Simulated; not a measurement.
# Optical spectrum of HgBr2 (model structure), level by level

Settings are changed, step by step, from a base run on HgBr2 (model structure). The cell was made here by substitution or stacking, whether or not such a phase is known.

Calculated with an electronic-structure code; DFT, PBE, plane-wave PAW, default files, scalar-relativistic, independent-particle optical response without local fields.

### Step 1. Set-up

The cell holds 3 atoms: 1 Hg and 2 Br. Its edges and angles: a = 3.839 Å, b = 3.839 Å, c = 29.848 Å, α = 90.0°, β = 90.0°, γ = 60.0°. All Cd replaced by Hg in a single layer of CdBr2. Vacuum lies along c. The height across the vacuum is the one that the program set for its solve, not the one typed.

### Step 2. Relaxation

Spectra hang on bond lengths, so the cell is first brought to its minimum.

This step: DFT, PBE, plane-wave PAW, default files, scalar-relativistic, relaxation.

input.yaml

```yaml
crystal:
  lattice:
    - [3.83890625, 0.0, 0.0]
    - [1.91945313, 3.32459033, 0.0]
    - [0.0, 0.0, 19.11166667]
  atoms:
    - { symbol: Hg, position: [0.66666667, 0.66666667, 0.5] }
    - { symbol: Br, position: [0.0, 0.0, 0.57911793] }
    - { symbol: Br, position: [0.33333333, 0.33333333, 0.42088207] }
  periodic: [true, true, false]
kpoints:
  mp_grid: { grid: [8, 8, 1] }
scf:
  occupations: { method: fermi_dirac, width: 0.05 }
hamiltonian:
  xc: pbe
  pseudopotentials: { kind: paw }
output:
  forces: true
  stress: true
relax:
  f_tol: 0.02
  max_steps: 50
  cell: {}
```

Command:

```
dft run input.yaml --threads 4 --pin off --max-ram 8192MiB --backend cpu --events-out ev --progress --plain --runs-dir out
```

Numbers of over 12 decimals in the logs are rounded to 6 here.

What it wrote:

```text
[...]
F+E_penalty+E_count = -19381.10205424 eV   max|allowed force component| = 1.338e-3 eV/Å   (the final SCF, on the basis selected at the relaxed cell)
  cell:  # Å, volume = 441.5316 Å³
    - [4.132908, -3.1078325601341565e-9, 0]
    - [2.066454, 3.579203, 0]
    - [0, 0, 29.848302]
  atoms:
    - { symbol: Hg, position: [0.666667, 0.666667, 0.320147] }
    - { symbol: Br, position: [8.189560909234565e-19, -4.0947804492839873e-19, 0.373270] }
    - { symbol: Br, position: [0.333333, 0.333333, 0.267023] }
[key lines of the parts left out:]
SCF converged after 6 iterations
Free energy (F): -19381.102054 eV
Fermi energy:    -5.940182 eV
P = ½ c Tr σ = 0.0192 N/m
```

Wall time 8.5 s (4 threads of Intel Xeon Platinum 8259CL at 2.50GHz (Skylake/Cascade Lake), shared host); peak memory 0.76 GiB; 30 s of CPU time.

With the open boundary the program solves in a cell lengthened to 29.8 Å along the normal; volumes below are of that cell.

Relaxation path:

```
step  energy less that of the first step (eV)  largest force component (eV/Å)  volume (Å³)
   1                                   0.0000                          1.5540       380.95
   2                                  -0.3946                          0.0291       392.17
   3                                  -0.4695                          0.0059       413.86
   4                                  -0.5002                          0.0033       438.38
   5                                  -0.5005                          0.0015       441.53
  6*                                  -0.5020                          0.0013       441.53
```

Relaxation steps marked * repeat the geometry before them on a plane-wave basis chosen anew for their cell, so energy and pressure can jump there.

Forces are held to the 12 operations that the run works with; a distortion that breaks them can't arise in this run.

```csv
cell as run,before,after,change
a (Å),3.839,4.133,+7.7 %
b (Å),3.839,4.133,+7.7 %
```

The atoms that moved most (Å, along periodic axes as changes of fractional coordinates times the final cell, across vacuum about the mean position):

```csv
atom,dx,dy,dz,length
Br3,0.000,0.000,-0.074,0.074
Br2,0.000,0.000,0.074,0.074
```

Final coordinates:

```xyz
3
Lattice="4.1329 0.0000 0.0000 2.0665 3.5792 0.0000 0.0000 0.0000 29.8483" Properties=species:S:1:pos:R:3
Hg    4.1329    2.3861    9.5558
Br    0.0000    0.0000   11.1415
Br    2.0665    1.1931    7.9702
```

The relaxation ends with a largest force component of 0.0013 eV/Å.

### Step 3. Spectrum

With the density converged, the vertical transitions are summed over the zone.

This step: DFT, PBE, plane-wave PAW, default files, scalar-relativistic, independent-particle optical response without local fields.

input.yaml

```yaml
crystal:
  lattice:
    - [4.1329080351, -3.1e-09, 0.0]
    - [2.0664540202, 3.5792033483, 0.0]
    - [0.0, 0.0, 18.17]
  atoms:
    - { symbol: Hg, position: [0.6666666667, 0.6666666667, 0.5] }
    - { symbol: Br, position: [0.0, 0.0, 0.5872673106] }
    - { symbol: Br, position: [0.3333333333, 0.3333333333, 0.4127326894] }
kpoints:
  mp_grid: { grid: [8, 8, 1] }
scf:
  occupations: { method: fixed }
hamiltonian:
  xc: pbe
  pseudopotentials: { kind: paw }
output:
  optics:
    e_range: [0, 15]
    de: 0.05
    sigma: 0.1
    nscf_kmesh: { grid: [15, 15, 1] }
    bands: { spectra_wanted_up_to: 15 }
```

What it wrote:

```text
[...]
Crystal: 3 atoms, lattice volume = 268.780 Å³
Basis set: ecut = 420 eV, 5209 PW (Γ)
Bands: 21, of which v1, the nominal top of the filled ones, is band 17 counted from 1 (16 counted from 0)
[...]
k-points: 10 of 64
[...]
SCF 1 converged in 9 iterations: F = -19381.102318 eV  dr2 = 4.91e-13
[...]
SCF converged after 9 iterations
Free energy (F): -19381.102318 eV
[...]
Fermi energy:    -3.160463 eV
[...]
(head of the table of spectra)
# eps_inf(xx yy zz) = 2.678145 2.678145 2.443593
# eps_inf_bands = all
# eps_inf_summed_bands(xx yy zz) = 2.633034 2.633034 2.398429
# eps_inf_completed(xx yy zz) = 2.678145 2.678145 2.443593
# k_sum = mesh_cells
# eps2_relative_error = 0.0008
# eps_inf_relative_error = 0.0040
# f_sum_n_eff(xx yy zz) = 19.390229 19.390229 19.369618 of n_electrons = 34.000000
# f_sum_n_eff_momentum_only(xx yy zz) = 16.632522 16.632522 16.654128
# n_bands = 65
# n_bands_set_by = photon_energy
# valid_up_to_ev = 20.616254
# evaluated_top_ev = 136.600000
# all_electron_strengths = true
# band_completion = completed
# lanczos_steps = 8
# wanted_up_to_ev = 15.000000
# change_inside_cells = 0.0006 (estimated)
```

Elapsed: 20 s, on 4 threads; peak memory 1.4 GiB.

Numbers from this step:

* static polarisability along x: 2.426 Å
* onset (0.5 % absorbance, or the direct gap if higher): 2.654 eV
* strongest absorbance peak: 6.019 eV
* peak absorbance: 18.37 %
* least direct gap on the mesh: 2.045 eV
* bands summed: 65
* spectra valid up to: 20.62 eV
* program's estimate of the k-sum error in Im epsilon: 0.08 %
* electrons in the f-sum: 19.39

The absorbance of the free sheet, E ∥ x or y has structure finer than the step of the table below, so its rows give means over 0.5 eV, whole bins alone (the curve runs from 0 to 15 eV). Peaks (eV: height): 3.90: 17.6, 6.00: 18.1, 8.10: 12.6, 10.15: 14.9, 12.05: 8.93.

The absorbance of the free sheet, E ∥ x or y by photon energy; means over each step:

```
photon energy (eV)  absorbance of the free sheet, E ∥ x or y (%)
               1.5                                             0
               2.0                                        0.0151
               2.5                                         0.337
               3.0                                          3.98
               3.5                                          4.64
               4.0                                          12.8
               4.5                                          7.06
               5.0                                          6.00
               5.5                                          2.55
               6.0                                          11.5
               6.5                                          6.90
               7.0                                          4.95
               7.5                                          7.30
               8.0                                          11.3
               8.5                                          11.0
               9.0                                          6.46
               9.5                                          6.92
              10.0                                          10.9
              10.5                                          9.28
              11.0                                          7.59
              11.5                                          6.39
              12.0                                          7.90
              12.5                                          6.63
              13.0                                          6.46
              13.5                                          6.48
              14.0                                          5.30
              14.5                                          5.11
```

### Step 4. Settings drawn wide

A setting or two is moved away from the usual value to see whether the spectrum cares.

input.yaml, as its differences from that of step 3:

```diff
@@ -10,3 +10,3 @@
 kpoints:
-  mp_grid: { grid: [8, 8, 1] }
+  mp_grid: { grid: [8, 8, 1], shift: [0.5, 0.5, 0.0] }
 scf:
```

What it wrote:

```text
[...]
Crystal: 3 atoms, lattice volume = 268.780 Å³
Basis set: ecut = 420 eV, 5209 PW (Γ)
Bands: 21, of which v1, the nominal top of the filled ones, is band 17 counted from 1 (16 counted from 0)
[...]
k-points: 20 of 64
[...]
SCF 1 converged in 8 iterations: F = -19381.102337 eV  dr2 = 6.27e-12
[...]
SCF converged after 8 iterations
Free energy (F): -19381.102337 eV
[...]
Fermi energy:    -3.171594 eV
[...]
(head of the table of spectra)
# eps_inf(xx yy zz) = 2.678135 2.678139 2.443587
# eps_inf_bands = all
# eps_inf_summed_bands(xx yy zz) = 2.633024 2.633028 2.398423
# eps_inf_completed(xx yy zz) = 2.678135 2.678139 2.443587
# k_sum = mesh_cells
# eps2_relative_error = 0.0008
# eps_inf_relative_error = 0.0040
# f_sum_n_eff(xx yy zz) = 19.390230 19.390233 19.369619 of n_electrons = 34.000000
# f_sum_n_eff_momentum_only(xx yy zz) = 16.632526 16.632529 16.654134
# n_bands = 65
# n_bands_set_by = photon_energy
# valid_up_to_ev = 20.616256
# evaluated_top_ev = 136.600000
# all_electron_strengths = true
# band_completion = completed
# lanczos_steps = 8
# wanted_up_to_ev = 15.000000
# change_inside_cells = 0.0007 (estimated)
```

It took 42 s on 4 threads; peak memory 1.6 GiB; 2.7 min of CPU time.

The absorbance of the free sheet has structure finer than the step of the table below, so its rows give means over 0.5 eV, whole bins alone (the curve runs from 0 to 15 eV). Peaks (eV: height): base run 3.90: 17.6, 6.00: 18.1, 8.10: 12.6, 10.15: 14.9, 12.05: 8.93; settings drawn wide 3.90: 17.6, 6.00: 18.1, 8.10: 12.6, 10.15: 14.9, 12.05: 8.93.

The runs together. Absorbance of the free sheet against photon energy; means over each step:

| photon energy (eV) | base run (%) | settings drawn wide (%) |
| --- | --- | --- |
| 1.5 | 0 | 0 |
| 2.0 | 0.0151 | 0.0151 |
| 2.5 | 0.337 | 0.337 |
| 3.0 | 3.98 | 3.98 |
| 3.5 | 4.64 | 4.64 |
| 4.0 | 12.8 | 12.8 |
| 4.5 | 7.06 | 7.06 |
| 5.0 | 6.00 | 6.00 |
| 5.5 | 2.55 | 2.55 |
| 6.0 | 11.5 | 11.5 |
| 6.5 | 6.90 | 6.90 |
| 7.0 | 4.95 | 4.95 |
| 7.5 | 7.30 | 7.30 |
| 8.0 | 11.3 | 11.3 |
| 8.5 | 11.0 | 11.0 |
| 9.0 | 6.46 | 6.46 |
| 9.5 | 6.92 | 6.92 |
| 10.0 | 10.9 | 10.9 |
| 10.5 | 9.28 | 9.28 |
| 11.0 | 7.59 | 7.59 |
| 11.5 | 6.39 | 6.39 |
| 12.0 | 7.90 | 7.90 |
| 12.5 | 6.63 | 6.63 |
| 13.0 | 6.46 | 6.46 |
| 13.5 | 6.48 | 6.48 |
| 14.0 | 5.30 | 5.30 |
| 14.5 | 5.11 | 5.11 |

The static polarisability stays at 2.43 Å, the least direct gap stays at 2.04 eV, the onset stays at 2.65 eV and the strongest peak stays at 6.02 eV, at 2.1 times the base run's time.

### Step 5. Functional r2SCAN

The geometry of step 3 again, with the functional and the cutoff changed.

One rung up from the GGA: a meta-GGA.

This step: DFT, r2SCAN, plane-wave PAW, default files, scalar-relativistic, independent-particle optical response without local fields.

input.yaml, as its differences from that of step 4:

```diff
@@ -10,3 +10,3 @@
 kpoints:
-  mp_grid: { grid: [8, 8, 1], shift: [0.5, 0.5, 0.0] }
+  mp_grid: { grid: [8, 8, 1] }
 scf:
@@ -14,3 +14,3 @@
 hamiltonian:
-  xc: pbe
+  xc: r2scan
   pseudopotentials: { kind: paw }
```

Total energies of two functionals don't compare. The cutoff isn't typed and follows the default for these files.

What it wrote:

```text
[...]
Crystal: 3 atoms, lattice volume = 268.780 Å³
Basis set: ecut = 500 eV, 6829 PW (Γ), exchange–correlation on 128×128×540 points (64 copies of the dense FFT grid, shifted against one another)
Bands: 21, of which v1, the nominal top of the filled ones, is band 17 counted from 1 (16 counted from 0)
[...]
k-points: 10 of 64
[...]
SCF 1 converged in 9 iterations: F = -19415.083837 eV  dr2 = 3.23e-12
[...]
SCF converged after 9 iterations
Free energy (F): -19415.083837 eV
[...]
Fermi energy:    -3.538422 eV
[...]
(head of the table of spectra)
# eps_inf(xx yy zz) = 2.454480 2.454480 2.259819
# eps_inf_bands = all
# eps_inf_summed_bands(xx yy zz) = 2.408955 2.408955 2.214312
# eps_inf_completed(xx yy zz) = 2.454480 2.454480 2.259819
# k_sum = mesh_cells
# eps2_relative_error = 0.0008
# eps_inf_relative_error = 0.0040
# f_sum_n_eff(xx yy zz) = 19.896697 19.896697 19.891864 of n_electrons = 34.000000
# f_sum_n_eff_momentum_only(xx yy zz) = 15.624217 15.624217 15.649423
# n_bands = 63
# n_bands_set_by = photon_energy
# valid_up_to_ev = 20.665291
# evaluated_top_ev = 139.500000
# all_electron_strengths = true
# band_completion = completed
# lanczos_steps = 9
# wanted_up_to_ev = 15.000000
# change_inside_cells = 0.0008 (estimated)
```

The job ended after 49 s (4 threads; peak memory 1.7 GiB).

This step gave:

| Quantity | Value |
| --- | --- |
| static polarisability along x | 2.103 Å |
| onset (0.5 % absorbance, or the direct gap if higher) | 3.061 eV |
| strongest absorbance peak | 6.679 eV |
| peak absorbance | 18.57 % |
| least direct gap on the mesh | 2.448 eV |
| bands summed | 63 |
| spectra valid up to | 20.67 eV |
| electrons in the f-sum | 19.90 |

The absorbance of the free sheet has structure finer than the step of the table below, so its rows give means over 0.5 eV, whole bins alone (the curve runs from 0 to 15 eV). Peaks (eV: height): base run 3.90: 17.6, 6.00: 18.1, 8.10: 12.6, 10.15: 14.9, 12.05: 8.93; functional r2SCAN 4.25: 17.8, 6.70: 18.3, 8.85: 12.7, 10.80: 15.7, 12.80: 9.35.

The runs together. The absorbance of the free sheet by photon energy; means over each step:

| photon energy (eV) | base run (%) | functional r2SCAN (%) |
| --- | --- | --- |
| 1.5 | 0 | 0 |
| 2.0 | 0.0151 | 0 |
| 2.5 | 0.337 | 0.0274 |
| 3.0 | 3.98 | 0.818 |
| 3.5 | 4.64 | 4.20 |
| 4.0 | 12.8 | 7.55 |
| 4.5 | 7.06 | 11.6 |
| 5.0 | 6.00 | 6.87 |
| 5.5 | 2.55 | 3.85 |
| 6.0 | 11.5 | 2.36 |
| 6.5 | 6.90 | 8.72 |
| 7.0 | 4.95 | 9.07 |
| 7.5 | 7.30 | 5.74 |
| 8.0 | 11.3 | 6.08 |
| 8.5 | 11.0 | 9.52 |
| 9.0 | 6.46 | 12.2 |
| 9.5 | 6.92 | 8.37 |
| 10.0 | 10.9 | 7.02 |
| 10.5 | 9.28 | 10.0 |
| 11.0 | 7.59 | 10.7 |
| 11.5 | 6.39 | 7.38 |
| 12.0 | 7.90 | 6.72 |
| 12.5 | 6.63 | 7.28 |
| 13.0 | 6.46 | 7.86 |
| 13.5 | 6.48 | 6.51 |
| 14.0 | 5.30 | 7.07 |
| 14.5 | 5.11 | 5.97 |

The static polarisability goes from 2.43 to 2.10 Å, the least direct gap goes from 2.04 to 2.45 eV, the onset goes from 2.65 to 3.06 eV and the strongest peak goes from 6.02 to 6.68 eV, at 2.4 times the base run's time.

### Step 6. A changed input

In this try the input is made faulty on purpose, to show what that does.

This step: DFT, PBE, plane-wave PAW, default files, scalar-relativistic, independent-particle optical response without local fields.

input.yaml, as its differences from that of step 5:

```diff
@@ -13,4 +13,5 @@
   occupations: { method: fixed }
+  max_iter: 75
 hamiltonian:
-  xc: r2scan
+  xc: pbe
   pseudopotentials: { kind: paw }
@@ -23 +24,2 @@
     bands: { spectra_wanted_up_to: 15 }
+total_charge: 6
```

What it wrote:

```text
[...]
Crystal: 3 atoms, lattice volume = 268.780 Å³
Basis set: ecut = 420 eV, 5209 PW (Γ)
Bands: 18, of which v1, the nominal top of the filled ones, is band 14 counted from 1 (13 counted from 0)
Symmetry: 12 space group operations
[...]
k-points: 10 of 64
[...]
SCF iter   1: F=—  HF=-19404.798137 eV  |F-HF|=—  |Δ(HF+E_count)|=         —  Δρ=2.84e-1  dr2=4.47e2  ethr=1.77e-3  ⟨swp⟩=21.5  Hψ=2649  notcnv=0  defer=34
[...]
SCF iter  16: F=-19212.003681 eV  HF=-19212.003681 eV  |F-HF|=7.28e-12  |Δ(HF+E_count)|=  7.28e-12  Δρ=4.66e-8  dr2=4.93e-12  ethr=1.00e-12  ⟨swp⟩=26.2  Hψ=2610  notcnv=0
SCF 1 converged in 16 iterations: F = -19212.003681 eV  dr2 = 4.93e-12
[...]
NSCF: frozen V_eff on 27 k-points
[...]
output.optics treated this state as an insulator: at every k-point that it summed the same number of bands is full, by the fillings or by a gap over which no carriers count (output.optics.smearing_carriers). But over those k-points and any high-symmetry points off the mesh that the run solved, at its own density, the highest filled band and the lowest empty one do not stand apart: band 13 reaches -55.6402 eV at k = (0.0667, 0.1333, 0.0000) and band 14 falls to -56.1238 eV at k = (0.3333, -0.3333, 0.0000) (bands counted from 0, k in fractional coordinates): by these levels they overlap by 0.484 eV. [rest of the remark cut]
WARN: output.optics: on 1 of the rows wanted, those up to 15.000 eV, the energy-loss function is not bounded in the bands left out, and is left empty along some axis. In full: what the bands over the 35 summed would add to eps1, eps2 and the energy-loss function is held between a lower and an upper bound (10 Lanczos steps). eps1, eps2 and their loss function (loss_summed_bands) are given on every row as the summed ba [...]
SCF converged after 16 iterations
Free energy (F): -19212.003681 eV
[...]
Internal energy: -19212.003681 eV  (E = F + TS)
E sigma→0 (E₀):  -19212.003681 eV
Fermi energy:    -55.655831 eV
[...]
--- Band table (eV; the first three rows and the last of 10) ---
  k-point 0: bands = [... 10 lower, -59.9319, -57.0009, -55.6841, -55.6841, -54.9368, -54.9368, -54.3196, -51.6554]
  k-point 1: bands = [... 10 lower, -59.9380, -57.2374, -55.7670, -55.6558, -55.0995, -54.9444, -54.2782, -51.6152]
  k-point 2: bands = [... 10 lower, -59.8592, -57.6578, -55.9990, -55.9977, -55.1811, -54.9331, -54.2005, -51.5682]
  k-point 9: bands = [... 10 lower, -59.6962, -58.2439, -56.4584, -56.3696, -55.9385, -54.4759, -54.2496, -51.4803]
```

Elapsed: 28 s, on 4 threads; peak memory 1.1 GiB; 1.8 min of CPU time.

In the SCF lines HF is the Harris–Foulkes energy and dr2 the Hartree energy of the density residual, in eV; the loop may stop once dr2 is under the threshold and the program's other checks hold. Hψ counts applications of the Hamiltonian.

The run finished. A setting was moved off its sound value on purpose, so it serves as a test and not as the result.

The fault put into the input: a charge that the system can't hold (total_charge = 6).

The base run's input doesn't have this fault.

The static polarisability goes from 2.43 to 48.5 Å, the least direct gap goes from 2.04 to 0.227 eV and the onset goes from 2.65 to 0.227 eV, at 1.4 times the base run's time.

The runs together. Absorbance of the free sheet against photon energy; read off at these points:

| photon energy (eV) | sound run (%) | this run (%) |
| --- | --- | --- |
| 0.00 | 0 | 0 |
| 0.50 | 0 | 16.6 |
| 1.00 | 0 | 3.29 |
| 1.50 | 0 | 2.23 |
| 2.00 | 0.00399 | 3.40 |
| 2.50 | 0.149 | 5.11 |
| 3.00 | 4.41 | 0.302 |
| 3.50 | 4.07 | 0.161 |
| 3.90 | 17.6 | 1.37 |
| 4.00 | 14.3 | 6.58 |
| 4.50 | 6.90 | 12.0 |
| 4.75 | 6.26 | 18.9 |
| 5.00 | 8.26 | 11.9 |
| 5.50 | 2.49 | 0.960 |
| 6.00 | 18.1 | 0.170 |
| 6.50 | 6.48 | - |
| 7.00 | 4.88 | - |
| 7.50 | 7.47 | - |
| 8.00 | 12.2 | - |
| 8.10 | 12.6 | - |
| 8.50 | 11.3 | - |
| 9.00 | 5.15 | - |
| 9.50 | 6.06 | - |
| 10.00 | 10.5 | - |
| 10.15 | 14.9 | - |
| 10.50 | 8.84 | - |
| 11.00 | 7.77 | - |
| 11.50 | 6.08 | - |
| 12.00 | 8.70 | - |
| 12.50 | 6.65 | - |
| 13.00 | 6.07 | - |
| 13.50 | 6.74 | - |
| 14.00 | 5.38 | - |
| 14.50 | 5.40 | - |
| 15.00 | 4.36 | - |

[end of part 1 of 2]

[Logs are printed without paths, hosts, clocks, repeated set-up lines and the standing remarks that a program may print on its own settings, such as how far it seeks lower states.]

[Hosts, paths, dates, database ids (printed as entryN), source tags and the programs' standing remarks are cut or masked in the printed files.]
